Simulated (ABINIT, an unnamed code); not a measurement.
# Excitons of CdTe (F-43m): kernels and approximations, part 3 of 3

How far does the k mesh set the exciton binding of CdTe (F-43m)?

ABINIT 10.8.3 and the unnamed code; PBE and many-body steps on it, plane waves. Known limits of the many-body steps: not at the basis limit; mesh may overstate the screening; no spin-orbit coupling; coarse k mesh; bindings not settled in the k mesh.

So far. Step 12 (Empty states on the mesh, 8×8×8 mesh, 36 bands): On this mesh the gap is 0.934 eV.

### 13. Denser, shifted k mesh (8×8×8)

This step: Bethe-Salpeter equation on PBE with a scissors shift, plane waves, norm-conserving pseudopotentials.

The input, run.abi:

```
acell 3*1.0 Angstrom
rprim 
  0.000000000000 3.240000000000 3.240000000000
  3.240000000000 0.000000000000 3.240000000000
  3.240000000000 3.240000000000 0.000000000000
ntypat 2
znucl 48 52
natom 2
typat 1 2
xred 
  0.000000000000 0.000000000000 0.000000000000
  0.250000000000 0.250000000000 0.250000000000
pp_dirpath "pseudos"
pseudos "Cd.upf, Te.upf"
ecut 47
ngkpt 8 8 8
nshiftk 1
shiftk 0.11 0.21 0.31
kptopt 3
chksymbreak 0
istwfk *1
occopt 1
irdwfk 1
optdriver 99
bs_calctype 1
mbpt_sciss 0.764 eV
bs_loband 20
nband 26
bs_exchange_term 1
bs_coulomb_term 21
bs_coupling 0
bs_algorithm 2
bs_freq_mesh 0 8 0.05 eV
zcut 0.15 eV
ecuteps 3
ecutwfn 23.5
inclvkb 2
mdf_epsinf 8.67
irdden 1
bs_haydock_niter 300
bs_haydock_tol -0.02 0
indata_prefix "in"
outdata_prefix "out"
tmpdata_prefix "tmp"
```

The run is started by

```bash
OMP_NUM_THREADS=1 mpirun -n 4 abinit run.abi > log
```

Numbers of over 12 decimals in the logs are rounded to 6 here.

Log:

```text
.Version 10.8.3 of ABINIT. v10.8.2 released Aug 2026.

 Symmetries : space group F-4 3 m (#216); Bravais cF (face-center cubic)
[... echo of the input left out ...]
== DATASET  1 ==================================================================
-   mpi_nproc: 4, omp_nthreads: 1 (-1 if OMP is not activated)

--- !DatasetInfo
iteration_state: {dtset: 1, }
dimensions: {natom: 2, nkpt: 512, mband: 26, nsppol: 1, nspinor: 1, nspden: 1, mpw: 2529, }
cutoff_energies: {ecut:  23.5, pawecutdg:  -1.0, }
[...]
0.0500   8.9734   0.0223   7.3936   0.0071   8.0402   0.0101
   0.1000   8.9839   0.0451   7.3971   0.0141   8.0452   0.0202
[...]
0.4000   9.2137   0.2234   7.4683   0.0594   8.1471   0.0859
   0.4500   9.2862   0.2697   7.4892   0.0677   8.1771   0.0984

== END DATASET(S) ==============================================================
================================================================================

 -outvars: echo values of variables after computation  --------
           etotal      0.0000000000E+00
            nband          26
             nkpt         512
          spgroup         216
 [... the other variables as echoed above ...]

 Calculation completed.
```

Numbers from this step:

- direct gap of the transition levels: 1.698 eV
- transitions in the window: 6144
- Coulomb term of one mesh cell: 0.1445 eV

Mean over the three Cartesian directions of q; broadening 0.15 eV; transition window only. Limits: finite bands, cutoff and mesh; no spin-orbit coupling; exciton not shown settled in the k mesh. The ε₂ by photon energy; read off at these points:

| photon energy (eV) | BSE | no electron-hole interaction | Kohn-Sham, no shift |
| --- | --- | --- | --- |
| 0.00 | 0 | 0 | 0 |
| 0.20 | 0.0402 | 0.0281 | 0.0909 |
| 0.40 | 0.0843 | 0.0583 | 0.216 |
| 0.60 | 0.138 | 0.0937 | 0.469 |
| 0.80 | 0.213 | 0.139 | 1.31 |
| 1.00 | 0.336 | 0.206 | 2.26 |
| 1.20 | 0.604 | 0.325 | 1.24 |
| 1.40 | 1.49 | 0.614 | 1.30 |
| 1.55 | 2.93 | 1.26 | 2.20 |
| 1.60 | 2.91 | 1.67 | 2.46 |
| 1.80 | 1.70 | 2.10 | 2.93 |
| 2.00 | 1.71 | 1.20 | 3.55 |
| 2.20 | 3.36 | 1.49 | 3.58 |
| 2.40 | 4.09 | 2.60 | 5.97 |
| 2.60 | 4.89 | 3.10 | 8.19 |
| 2.80 | 5.11 | 3.51 | 6.76 |
| 3.00 | 8.84 | 3.86 | 6.63 |
| 3.20 | 11.1 | 6.44 | 8.07 |
| 3.40 | 8.20 | 8.27 | 8.06 |
| 3.60 | 8.03 | 6.58 | 7.53 |
| 3.80 | 9.33 | 6.90 | 6.90 |
| 4.00 | 8.43 | 8.19 | 7.74 |
| 4.20 | 7.37 | 8.04 | 11.4 |
| 4.40 | 6.97 | 7.38 | 15.1 |
| 4.60 | 8.54 | 6.92 | 12.2 |
| 4.80 | 12.7 | 8.19 | 9.80 |
| 4.90 | 14.1 | 9.89 | 9.52 |
| 5.00 | 13.2 | 12.3 | 9.37 |
| 5.20 | 8.63 | 15.1 | 8.24 |
| 5.40 | 7.01 | 11.6 | 7.72 |
| 5.60 | 6.52 | 9.66 | 8.34 |
| 5.80 | 5.60 | 9.24 | 8.43 |
| 6.00 | 5.45 | 8.05 | 7.22 |
| 6.20 | 6.30 | 7.82 | 6.02 |
| 6.40 | 6.99 | 8.40 | 5.81 |
| 6.60 | 6.01 | 8.24 | 5.41 |
| 6.80 | 4.92 | 6.93 | 4.63 |
| 7.00 | 4.85 | 5.98 | 3.84 |
| 7.20 | 4.72 | 5.77 | 3.57 |
| 7.40 | 4.37 | 5.28 | 3.14 |
| 7.60 | 3.87 | 4.48 | 2.46 |
| 7.80 | 3.66 | 3.76 | 2.02 |

### 14. Negative scissors

run.abi: that of step 13 with these lines changed.

```diff
@@ -15,6 +15,6 @@
 ecut 47
-ngkpt 8 8 8
+ngkpt 4 4 4
 nshiftk 1
-shiftk 0.11 0.21 0.31
-kptopt 3
+shiftk 0 0 0
+kptopt 1
 chksymbreak 0
@@ -25,18 +25,15 @@
 bs_calctype 1
-mbpt_sciss 0.764 eV
+mbpt_sciss -3.0 eV
 bs_loband 20
-nband 26
+nband 24
 bs_exchange_term 1
-bs_coulomb_term 21
+bs_coulomb_term 11
 bs_coupling 0
-bs_algorithm 2
-bs_freq_mesh 0 8 0.05 eV
+bs_algorithm 1
+bs_freq_mesh 0 1 0.05 eV
 zcut 0.15 eV
-ecuteps 3
+ecuteps 4
 ecutwfn 23.5
 inclvkb 2
-mdf_epsinf 8.67
-irdden 1
-bs_haydock_niter 300
-bs_haydock_tol -0.02 0
+irdscr 1
 indata_prefix "in"
```

Log:

```text
.Version 10.8.3 of ABINIT. v10.8.2 released Aug 2026.

 Symmetries : space group F-4 3 m (#216); Bravais cF (face-center cubic)
================================================================================
 Values of the parameters that define the memory need of the present run
     intxc =       0    ionmov =       0      iscf =       7    lmnmax =       8
     lnmax =       8     mgfft =      40  mpssoang =       4    mqgrid =    3001
     natom =       2  nloc_mem =       1    nspden =       1   nspinor =       1
    nsppol =       1      nsym =      24    n1xccc =    2501    ntypat =       2
    occopt =       1   xclevel =       2
-    mband =          24        mffmem =           1         mkmem =           2
       mpw =        2525          nfft =       64000          nkpt =           8
================================================================================
  Rough estimation (10% accuracy) of disk space for files :
================================================================================

--------------------------------------------------------------------------------
------------- Echo of variables that govern the present computation ------------
--------------------------------------------------------------------------------
 -outvars: echo values of preprocessed input variables --------
            acell      1.8897261259E+00  1.8897261259E+00  1.8897261259E+00 Bohr

     bs_algorithm           1
     bs_freq_mesh      0.00000000E+00  3.67493222E-02  1.83746611E-03 Hartree
        bs_loband          20
      chksymbreak           0
             ecut      2.35000000E+01 Hartree
          ecuteps      4.00000000E+00 Hartree
          ecutwfn      2.35000000E+01 Hartree
-          fftalg         312
           irdscr           1
[...]
q = (  0.000000  1.125209  0.000000) [r.l.u.]
 q = (  0.000000  0.000000  1.125209) [r.l.u.]
 q = (  0.000000  0.974460  0.974460) [r.l.u.]
 q = (  0.974460  0.000000  0.974460) [r.l.u.]
 q = (  0.974460  0.974460  0.000000) [r.l.u.]
 Number of electrons calculated from density =   43.9149; Expected =   44.0000
 average of density, n =  0.095664
 r_s =    1.3564
 omega_plasma =   29.8353 [eV]

. Writing resonant excitonic Hamiltonian on file out_BSR; file size=   0.00 [Gb].
 Direct diagonalization of the resonant excitonic Hamiltonian, Matrix size= 384
. Using LAPACK sequential version.
 Excitonic eigenvalues in eV up to n=   32
**********-920.34120-790.67686-721.46099-579.56613-496.36176-404.92359-307.16929
-286.65367-245.65474-222.79078-219.03451-188.06663-163.78229-150.31230-139.37529
-122.03352-105.99080 -85.62049 -79.97274 -74.43471 -68.50233 -46.03968 -43.81578
 -39.94220 -38.83918 -30.65612 -26.90629 -16.60833 -13.07280  -0.85906   0.29021

 First excitonic eigenvalue= ******* [eV]
 Last  excitonic eigenvalue= 1099.74 [eV]

 GW  direct gap       0.00  0.00 [eV]
 EXC direct gap       0.29  0.00 [eV]
 EXC binding energy  -0.29  0.00 [eV]

 Excitonic eigenvalues up to the GW energy gap [eV]

 Macroscopic dielectric function:
 omega [eV] <KS_RPA_nlf>  <GW_RPA_nlf>  <BSE>
   0.0000  25.0203   0.0000 -11.0381   0.0000  29.9582   0.0000
   0.0500  25.0765   0.3949 -11.1359  -1.0251  30.0639   1.0936
   0.1000  25.2471   0.8075 -11.4262  -2.1659  30.3726   2.2988
[...]
0.4000  29.2601   5.2805  -8.2908 -19.6174  29.5029  16.7817
   0.4500  30.5875   6.9597  -4.0913 -22.3451  26.9994  19.6018

 Writing KS-RPA macroscopic dielectric function without local fields to file: out_RPA_NLF_MDF
 Writing GW-RPA macroscopic dielectric function without local fields to file: out_GW_NLF_MDF
 Writing EXC Macroscopic dielectric function to file: out_EXC_MDF

--- !ERROR
message: |
    The integral of the imaginary of dielectric function is negative !!!

--- !ERROR
message: |
    The integral of the imaginary of dielectric function is negative !!!

--- from the log ---
The integral of the imaginary of dielectric function is negative !!!
```

The run stopped with an error.

The program's words: The integral of the imaginary of dielectric function is negative !!!

The fault put into this input: negative scissors.

### 15. The runs together

| run | mesh | transitions | broadening (eV) | direct gap (eV) | lowest state (eV) | binding (eV) | mesh cell's term (eV) | tallest peak (eV) | height |
| --- | --- | --- | --- | --- | --- | --- | --- | --- | --- |
| excitons | 4×4×4 | 768 | 0.15 | 1.534 | 1.441 | 0.093 | 0.097 | 1.45 | 47.5 |
| triplet (no exchange term) | 4×4×4 | 384 | 0.15 | 1.534 | 1.427 | 0.107 | 0.097 | - | - |
| beyond Tamm-Dancoff | 4×4×4 | 384 | 0.15 | 1.534 | 1.440 | 0.094 | 0.097 | 1.45 | 46.8 |
| model screening | 4×4×4 | 768 | 0.15 | 1.534 | - | - | 0.289 | 1.25 | 45.1 |
| denser, shifted k mesh (6×6×6) | 6×6×6 | 2592 | 0.15 | 1.798 | - | - | 0.193 | 4.95 | 12.6 |
| denser, shifted k mesh (8×8×8) | 8×8×8 | 6144 | 0.15 | 1.698 | - | - | 0.144 | 4.90 | 14.1 |

### 16. What came out

```json
{
  "excitons": "lowest state 1.441 eV (not settled in the k mesh)",
  "triplet (no exchange term)": "lowest state 1.427 eV (not settled in the k mesh)",
  "beyond Tamm-Dancoff": "lowest state 1.440 eV (not settled in the k mesh)",
  "model screening": "tallest peak 1.2 eV",
  "denser, shifted k mesh (6×6×6)": "tallest peak 5.0 eV",
  "denser, shifted k mesh (8×8×8)": "tallest peak 4.9 eV"
}
```

**Reading.** On the 4×4×4 mesh the lowest exciton lies at 1.441 eV, 0.093 eV below the direct gap; one cell of the mesh carries a screened Coulomb term of 0.10 eV, so this binding is not shown settled. Triplet (no exchange term), against «excitons (4×4×4)»: the lowest state moves by −0.013 eV (keys changed: nband, bs_exchange_term and bs_freq_mesh). Triplets are dark. Beyond Tamm-Dancoff, against «excitons (4×4×4)»: the lowest state stays within 0.01 eV (keys changed: nband, bs_coupling and bs_freq_mesh). Model screening, against «excitons (4×4×4)»: the tallest peak goes from 1.45 eV to 1.25 eV (keys changed: bs_coulomb_term, bs_algorithm, irdscr, mdf_epsinf, irdden, bs_haydock_niter and bs_haydock_tol). Denser, shifted k mesh (6×6×6), against «model screening (4×4×4)»: the tallest peak goes from 1.25 eV to 4.95 eV (keys changed: ngkpt, shiftk, kptopt and ecuteps). Denser, shifted k mesh (8×8×8), against «denser, shifted k mesh (6×6×6)»: the tallest peak goes from 4.95 eV to 4.90 eV (keys changed: ngkpt). For «beyond Tamm-Dancoff» the program prints the energy to 0.01 eV alone, so further digits and smaller shifts mean nothing. A rigid shift treats all transitions alike. In the G0W0 table the openings from the upper filled bands to the empty bands at the same k run from +0.66 to +0.76 eV (median +0.66), where the shift is +0.76 eV, so peaks stand off by such differences. Lines within a few meV of each other can be one level split by numerical noise, or distinct levels. Screening is static and electronic alone, and only transitions inside the band window count. The many-body steps are scalar-relativistic: spin-orbit coupling is not in them.

[Paths, hosts, dates, memory and timing lines, banners, echoed tables and standing remarks are left out of the program output.]

[Logs are printed without paths, hosts, clocks, repeated set-up lines and the standing remarks that a program may print on its own settings, such as how far it seeks lower states.]

[Runs of the session that timed out or met a known fault of the program may be left out.]

[Hosts, paths, dates, database ids (printed as entryN), source tags and the programs' standing remarks are cut or masked in the printed files.]

[G0W0 gaps are taken among the corrected bands and points alone; a level outside them can change the order at an edge.]

[Where the unnamed code stands beside ABINIT at settings called matched, ABINIT's density can come from a denser mesh and the files from another edition; pairs whose starting gaps differed by over 0.03 eV were left out, so agreement reads better than it is.]
